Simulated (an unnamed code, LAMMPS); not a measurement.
# Charge trapping in a frame of amorphous poly(vinyl fluoride) (as short chains C22F10H36) from 300 K (136 atoms)

Aim: add and remove one electron in a frame of amorphous poly(vinyl fluoride) (as short chains C22F10H36) from 300 K (136 atoms), with atoms held and relaxed, and read trapping energy and localisation.

Calculated with the unnamed code; Kohn-Sham DFT, LDA, PAW (set soft_2), plane waves.

**1. Set-up**

The cell holds 136 atoms: 44 C, 20 F and 72 H. Cell: a = 10.781 Å, b = 10.781 Å, c = 10.781 Å, α = 90.0°, β = 90.0°, γ = 90.0°. 2 poly(vinyl fluoride) chains of 10 units with methyl end groups placed at random, at 1.3 g/cm³; overlaps pushed apart, then 20 ps at 800 K with MMFF94 bonds, angles, torsions, charges and radii (Halgren, J. Comput. Chem. 17, 490 (1996)) in harmonic and 12-6 forms. Snapshot after 30 ps at 300 K and fixed volume.

What the set-up can't give: The network of contacts between molecules at the start is that of the classical potential that made the cell, and needn't be the one that DFT or experiment would give. Sampling is at Γ alone, for a cell whose shortest periodic width is 11 Å.

**2. Single point at the start**

A single point comes first, to see the forces before anything moves.

input.yaml reads:

```yaml
crystal:
  lattice:
    - [10.78108, 0.0, 0.0]
    - [0.0, 10.78108, 0.0]
    - [0.0, 0.0, 10.78108]
  atoms:
    - { symbol: C, position: [0.65237, 0.6692, 0.5186] }
    - { symbol: C, position: [0.5552, 0.69335, 0.42748] }
    - { symbol: C, position: [0.56419, 0.81551, 0.36262] }
    - { symbol: F, position: [0.45698, 0.82363, 0.30166] }
    - { symbol: C, position: [0.6651, 0.80181, 0.26003] }
    - { symbol: C, position: [0.6645, 0.92538, 0.18458] }
    - { symbol: F, position: [0.74725, 0.00658, 0.24198] }
    - { symbol: C, position: [0.70374, 0.90939, 0.04946] }
    - { symbol: C, position: [0.59237, 0.84706, 0.98735] }
    - { symbol: F, position: [0.60572, 0.71975, 0.00392] }
    - { symbol: C, position: [0.58341, 0.85679, 0.84905] }
    - { symbol: C, position: [0.46677, 0.79198, 0.81221] }
    - { symbol: F, position: [0.43473, 0.8335, 0.69938] }
    - { symbol: C, position: [0.46999, 0.6529, 0.81463] }
    - { symbol: C, position: [0.37005, 0.59071, 0.7368] }
    - { symbol: F, position: [0.38138, 0.45907, 0.74894] }
    - { symbol: C, position: [0.24042, 0.62168, 0.79555] }
    - { symbol: C, position: [0.14899, 0.55942, 0.71193] }
    - { symbol: F, position: [0.16928, 0.61597, 0.60129] }
    - { symbol: C, position: [0.01243, 0.58495, 0.74375] }
    - { symbol: C, position: [0.95874, 0.48667, 0.83488] }
    - { symbol: F, position: [0.96266, 0.37504, 0.77755] }
    - { symbol: C, position: [0.02144, 0.47918, 0.96247] }
    - { symbol: C, position: [0.01368, 0.59907, 0.03163] }
    - { symbol: F, position: [0.05666, 0.69894, 0.96728] }
    - { symbol: C, position: [0.09178, 0.5938, 0.14138] }
    - { symbol: C, position: [0.07705, 0.70514, 0.22574] }
    - { symbol: F, position: [0.95811, 0.69451, 0.2748] }
    - { symbol: C, position: [0.1621, 0.71315, 0.33304] }
    - { symbol: C, position: [0.13643, 0.82203, 0.41873] }
    - { symbol: F, position: [0.11116, 0.92726, 0.352] }
    - { symbol: C, position: [0.24909, 0.84864, 0.49834] }
    [... 98 atom lines left out ...]
    - { symbol: H, position: [0.0028, 0.96714, 0.56565] }
    - { symbol: H, position: [0.87655, 0.9447, 0.46042] }
    - { symbol: H, position: [0.73969, 0.95092, 0.65419] }
    - { symbol: H, position: [0.99244, 0.98727, 0.77077] }
    - { symbol: H, position: [0.88354, 0.89091, 0.84573] }
    - { symbol: H, position: [0.85984, 0.05329, 0.81248] }
kpoints:
  mp_grid: { grid: [1, 1, 1] }
hamiltonian:
  xc: lda
scf:
  occupations: { method: fermi_dirac, width: 0.025 }
output:
  forces: true
```

Started as:

```
> dft run input.yaml --threads 4 --pin off --max-ram 8192MiB --backend cpu --events-out ev --progress --plain --runs-dir out
```

Numbers of over 12 decimals in the logs are rounded to 6 here.

The log of the run:

```text
Engine: dft, aarch64-unknown-linux-gnu
Pseudopotentials: kind: paw
Pseudopotential: C, paw, valence charge 4, recommended cutoff 420 eV (normal), C.paw
Pseudopotential: F, paw, valence charge 7, recommended cutoff 420 eV (normal), F.paw
Pseudopotential: H, paw, valence charge 1, recommended cutoff 420 eV (normal), H.paw
[... 3 lines on functional and potentials left out ...]
Crystal: 136 atoms, lattice volume = 1253.103 Å³
Basis set: ecut = 420 eV, 24405 PW (Γ)
Bands: 330, of which v1, the nominal top of the filled ones, is band 194 counted from 1 (193 counted from 0)
Symmetry: 1 space group operations
Space group: P1 (ITA 1), of the structure as read, at distance tolerance 1.1e-4 Å
k-points: 1
[... 9 lines on functional and potentials left out ...]
Initial density: superposition of atomic densities (neutral atoms: chi_scale 0, normalization atom), corrected by the library's trained network
Initial wavefunctions: pseudopotential atomic-orbital guess
Functional: x = slater, c = lda
SCF iter   1: F=—  HF=-27688.355830 eV  |F-HF|=—  |Δ(HF+E_count)|=         —  Δρ=1.04e-2  dr2=9.25e-1  ethr=1.77e-3  ⟨swp⟩=6.0  Hψ=1470  notcnv=0  defer=30
preconditioner: auto → Resta (q_TF=auto, 2.244 Å⁻¹)  ε∞=2.6  [insulator: Δε(μ)=5.639 eV  Ē_g=15.295 eV  σ=0.025 eV  W_gap=1.00  n_scr=250 (ndim 8)  ℏωp=19.6 eV  f_vac=0.238  D(μ)=0.00/eV (n_scr^D=0)  ε∞_Penn≈2.6]
SCF iter   2: F=—  HF=-27688.114227 eV  |F-HF|=—  |Δ(HF+E_count)|=   2.42e-1  Δρ=4.33e-3  dr2=1.76e-1  ethr=2.38e-4  ⟨swp⟩=3.0  Hψ=579  notcnv=0  defer=131
SCF iter   3: F=—  HF=-27688.071525 eV  |F-HF|=—  |Δ(HF+E_count)|=   4.27e-2  Δρ=1.98e-3  dr2=3.87e-2  ethr=4.54e-5  ⟨swp⟩=3.0  Hψ=340  notcnv=0  defer=26
automatic band count: iteration 3 solves 225 bands in place of 330: the levels show a gap, and the empty bands left out lie too high to hold charge; the band table lists the bands solved (type scf.n_extra_bands for more)
SCF iter   4: F=—  HF=-27688.064619 eV  |F-HF|=—  |Δ(HF+E_count)|=   6.91e-3  Δρ=3.87e-4  dr2=2.63e-3  ethr=9.97e-6  ⟨swp⟩=2.0  Hψ=390  notcnv=0  defer=26
SCF iter   5: F=—  HF=-27688.065431 eV  |F-HF|=—  |Δ(HF+E_count)|=   8.13e-4  Δρ=1.77e-4  dr2=4.76e-4  ethr=6.77e-7  ⟨swp⟩=2.0  Hψ=379  notcnv=0  defer=26
SCF iter   6: F=—  HF=-27688.065644 eV  |F-HF|=—  |Δ(HF+E_count)|=   2.13e-4  Δρ=1.08e-4  dr2=1.04e-4  ethr=1.23e-7  ⟨swp⟩=2.0  Hψ=391  notcnv=0  defer=26
SCF iter   7: F=—  HF=-27688.065646 eV  |F-HF|=—  |Δ(HF+E_count)|=   2.17e-6  Δρ=3.23e-5  dr2=1.10e-5  ethr=2.67e-8  ⟨swp⟩=2.0  Hψ=392  notcnv=0  defer=26
SCF iter   8: F=—  HF=-27688.063916 eV  |F-HF|=—  |Δ(HF+E_count)|=   1.73e-3  Δρ=8.32e-6  dr2=1.00e-6  ethr=2.84e-9  ⟨swp⟩=2.0  Hψ=400  notcnv=0  defer=26
SCF iter   9: F=—  HF=-27688.063917 eV  |F-HF|=—  |Δ(HF+E_count)|=   1.16e-6  Δρ=4.58e-6  dr2=2.05e-7  ethr=2.58e-10  ⟨swp⟩=2.0  Hψ=392  notcnv=0  defer=26
SCF iter  10: F=-27688.063918 eV  HF=-27688.063918 eV  |F-HF|=1.24e-8  |Δ(HF+E_count)|=   8.08e-8  Δρ=1.73e-6  dr2=3.21e-8  ethr=2.58e-11  ⟨swp⟩=4.0  Hψ=752  notcnv=0
SCF 1 converged in 10 iterations: F = -27688.063918 eV  dr2 = 3.21e-8
  greatest PAW one-centre occupation: 0.928 electrons in one spin orbital (limit 2), on the F atom at site 92 (counted from 0), in its partial waves of l = 0
SCF converged after 10 iterations
Free energy (F): -27688.063918 eV
Harris-Foulkes:  -27688.063918 eV  (|F-HF|=1.24e-8)
Internal energy: -27688.063918 eV  (E = F + TS)
E sigma→0 (E₀):  -27688.063918 eV
Fermi energy:    1.774223 eV
--- Per-component energies (eV) ---
  E_band       = -3155.444168
  E_kinetic    = 9131.212361
  E_local      = -32939.899457  (includes V_loc(G=0)·N_el)
  E_nonlocal   = 2877.122488
  E_hartree    = 12474.030384
  E_xc         = -4282.017575
  E_vxc        = -5443.812949  (∫ρ·V_xc dr)
  E_paw        = -7832.781694  (= ΣΔE_a)
  E_vpaw       = -1728.070995  (= ΣTr[D̂ρ^β])
  E_aug_tail   = -0.054832  (compensation charges beyond the density's cutoff)
  E_ewald      = -7120.705257
  E_core_change = 5.029664  (= ΣΔE_core)
  E_smearing   = -0.000000  (= −TS)
  E_closure    = 0.000000  (closes the sum)
  Σ components = -27688.063918   (vs F -27688.063918, Δ=0.00e0)
--- Forces (eV/Å), atoms counted from 1 ---
  atom   1  C      0.04871310    -2.23573546    -0.62211558
  atom   2  C     -1.00341362     1.51853500     0.96188150
  atom   3  C      3.08041496    -0.99280873    -0.67994314
  atom   4  F     -2.20210737     0.95575798    -1.23887719
  atom   5  C     -3.30258529     3.44433203    -0.07255262
  atom   6  C      1.15591255    -1.53555541    -0.33310762
  atom   7  F     -0.24223654     0.11706015     0.20911478
  atom   8  C     -0.84000885    -1.75630662     0.35454855
  atom   9  C      1.35840453     0.27293341    -0.06894301
  atom  10  F     -0.06939712    -0.54749853     0.87699817
  atom  11  C     -1.00047891     1.53324072     1.30065402
  atom  12  C     -0.81188227     0.16495903     1.57038617
  atom  13  F     -0.62203556     0.39109995    -1.85610904
  atom  14  C      0.53786093    -1.10207878    -0.31451200
[...]
atom 135  H     -0.29926209     0.40265258     0.02188946
  atom 136  H     -1.25918639     1.96631433     1.11785490
  max |Σ_I F_I| component: 1.60e-4 eV/Å
```

Wall time 9.7 s (4 threads of Arm Neoverse V1, shared host); peak memory 1.3 GiB.

Reading the cycles: dr2 is the Hartree energy of the density residual (eV), the measure of convergence; HF is the Harris–Foulkes estimate of the energy, which meets the free energy F at convergence.

The r.m.s. force at the start is 0.89 eV/Å.

**3. Relaxation**

The atoms are relaxed in the fixed cell, aiming at the force tolerance of the input.

input.yaml reads:

```yaml
crystal:
  lattice:
    - [10.78108, 0.0, 0.0]
    - [0.0, 10.78108, 0.0]
    - [0.0, 0.0, 10.78108]
  atoms:
    [... the 136 atom lines of step 2 ...]
kpoints:
  mp_grid: { grid: [1, 1, 1] }
hamiltonian:
  xc: lda
scf:
  occupations: { method: fermi_dirac, width: 0.025 }
output:
  forces: true
relax:
  f_tol: 0.05
  max_steps: 120
```

The log of the run:

```text
[...]
Crystal: 136 atoms, lattice volume = 1253.103 Å³
Basis set: ecut = 420 eV, 24405 PW (Γ)
Bands: 330, of which v1, the nominal top of the filled ones, is band 194 counted from 1 (193 counted from 0)
Symmetry: 1 space group operations
[...]
k-points: 1
[...]
SCF iter   1: F=—  HF=-27688.355830 eV  |F-HF|=—  |Δ(HF+E_count)|=         —  Δρ=1.04e-2  dr2=9.25e-1  ethr=1.77e-3  ⟨swp⟩=6.0  Hψ=1470  notcnv=0  defer=30
[...]
SCF iter   6: F=—  HF=-27688.063900 eV  |F-HF|=—  |Δ(HF+E_count)|=   1.99e-4  Δρ=1.10e-4  dr2=1.07e-4  ethr=1.22e-7  ⟨swp⟩=2.0  Hψ=391  notcnv=0  defer=131
SCF iter   7: F=-27688.063914 eV  HF=-27688.063909 eV  |F-HF|=4.39e-6  |Δ(HF+E_count)|=   9.18e-6  Δρ=3.22e-5  dr2=1.11e-5  ethr=1.61e-8  ⟨swp⟩=3.0  Hψ=934  notcnv=0
SCF 1 converged in 7 iterations: F = -27688.063914 eV  dr2 = 1.11e-5
[...]
relax step   1: F+E_penalty+E_count = -27688.06391377 eV  Δ(F+E_penalty+E_count) = +0.000e0 eV  max|allowed force component| = 3.444e0 eV/Å  Δτ_max = 0.0000 Å  (7 SCF iters, dr2 threshold 6.25e-5 eV, accepted)
[...]
relax step   2: F+E_penalty+E_count = -27692.27744366 eV  Δ(F+E_penalty+E_count) = -4.214e0 eV  max|allowed force component| = 1.512e0 eV/Å  Δτ_max = 0.1933 Å  (6 SCF iters, dr2 threshold 1.00e-4 eV, accepted)
[...]
relax step   3: F+E_penalty+E_count = -27693.11315846 eV  Δ(F+E_penalty+E_count) = -8.357e-1 eV  max|allowed force component| = 4.901e-1 eV/Å  Δτ_max = 0.1914 Å  (6 SCF iters, dr2 threshold 1.00e-4 eV, accepted)
relax step   4: F+E_penalty+E_count = -27693.27844706 eV  Δ(F+E_penalty+E_count) = -1.653e-1 eV  max|allowed force component| = 3.370e-1 eV/Å  Δτ_max = 0.2000 Å  (7 SCF iters, dr2 threshold 2.52e-5 eV, accepted)
relax step   5: F+E_penalty+E_count = -27693.38644671 eV  Δ(F+E_penalty+E_count) = -1.080e-1 eV  max|allowed force component| = 1.469e-1 eV/Å  Δτ_max = 0.1941 Å  (7 SCF iters, dr2 threshold 1.19e-5 eV, accepted)
relax step   6: F+E_penalty+E_count = -27693.43721561 eV  Δ(F+E_penalty+E_count) = -5.077e-2 eV  max|allowed force component| = 1.480e-1 eV/Å  Δτ_max = 0.1956 Å  (7 SCF iters, dr2 threshold 4.10e-6 eV, accepted)
relax step   7: F+E_penalty+E_count = -27693.47437666 eV  Δ(F+E_penalty+E_count) = -3.716e-2 eV  max|allowed force component| = 2.333e-1 eV/Å  Δτ_max = 0.1953 Å  (8 SCF iters, dr2 threshold 4.16e-6 eV, accepted)
relax step   8: F+E_penalty+E_count = -27693.49344215 eV  Δ(F+E_penalty+E_count) = -1.907e-2 eV  max|allowed force component| = 2.368e-1 eV/Å  Δτ_max = 0.1285 Å  (6 SCF iters, dr2 threshold 5.44e-5 eV, accepted)
relax step   9: F+E_penalty+E_count = -27693.50595073 eV  Δ(F+E_penalty+E_count) = -1.251e-2 eV  max|allowed force component| = 1.479e-1 eV/Å  Δτ_max = 0.1074 Å  (6 SCF iters, dr2 threshold 5.61e-5 eV, accepted)
relax step  10: F+E_penalty+E_count = -27693.51220060 eV  Δ(F+E_penalty+E_count) = -6.250e-3 eV  max|allowed force component| = 6.300e-2 eV/Å  Δτ_max = 0.0735 Å  (6 SCF iters, dr2 threshold 8.55e-6 eV, accepted)
[...]
relax step  11: F+E_penalty+E_count = -27693.51462382 eV  Δ(F+E_penalty+E_count) = -2.423e-3 eV  max|allowed force component| = 3.156e-2 eV/Å  Δτ_max = 0.0515 Å  (9 SCF iters, accepted)
SCF converged after 9 iterations
Free energy (F): -27693.514624 eV
[...]
Internal energy: -27693.514624 eV  (E = F + TS)
E sigma→0 (E₀):  -27693.514624 eV
Fermi energy:    1.604740 eV
[...]
Σ components = -27693.514624   (vs F -27693.514624, Δ=0.00e0)
--- Forces (eV/Å), atoms counted from 1 ---
  atom   1  C     -0.00402229    -0.01436245     0.00294059
  atom   2  C     -0.00873918     0.01260676     0.00051832
  atom   3  C      0.00635731     0.00485609    -0.00494221
  atom   4  F     -0.00436509    -0.00087130     0.00051596
[...]
atom 136  H     -0.00247673     0.01302854     0.00326907
  max |Σ_I F_I| component: 1.95e-4 eV/Å
--- Relaxed structure (11 steps of the walk, 11 accepted, 0 SCFs on fresh bases) ---
  F+E_penalty+E_count = -27693.51462382 eV   max|allowed force component| = 3.156e-2 eV/Å
  atoms:
    - { symbol: C, position: [0.650652, 0.624930, 0.503266] }
    - { symbol: C, position: [0.540373, 0.686719, 0.443450] }
    - { symbol: C, position: [0.570958, 0.810113, 0.387131] }
    - { symbol: F, position: [0.459415, 0.863763, 0.346400] }
[...]
- { symbol: H, position: [0.864558, 0.127281, 0.780042] }
```

Elapsed: 83 s, on 4 threads; peak memory 1.3 GiB.

The relaxation converged after 11 steps, 5.45 eV below its start, with a largest force component of 0.032 eV/Å.

[end of part 1 of 4]

[Logs are printed without paths, hosts, clocks, repeated set-up lines and the standing remarks that a program may print on its own settings, such as how far it seeks lower states.]

[Hosts, paths, dates, database ids (printed as entryN), source tags and the programs' standing remarks are cut or masked in the printed files.]

[The MMFF94 radii named for the starting cell were scaled by 0.96; in molecules described by MMFF94, hydrogen bound to N, O or S took a small fixed 12-6 site in their place.]
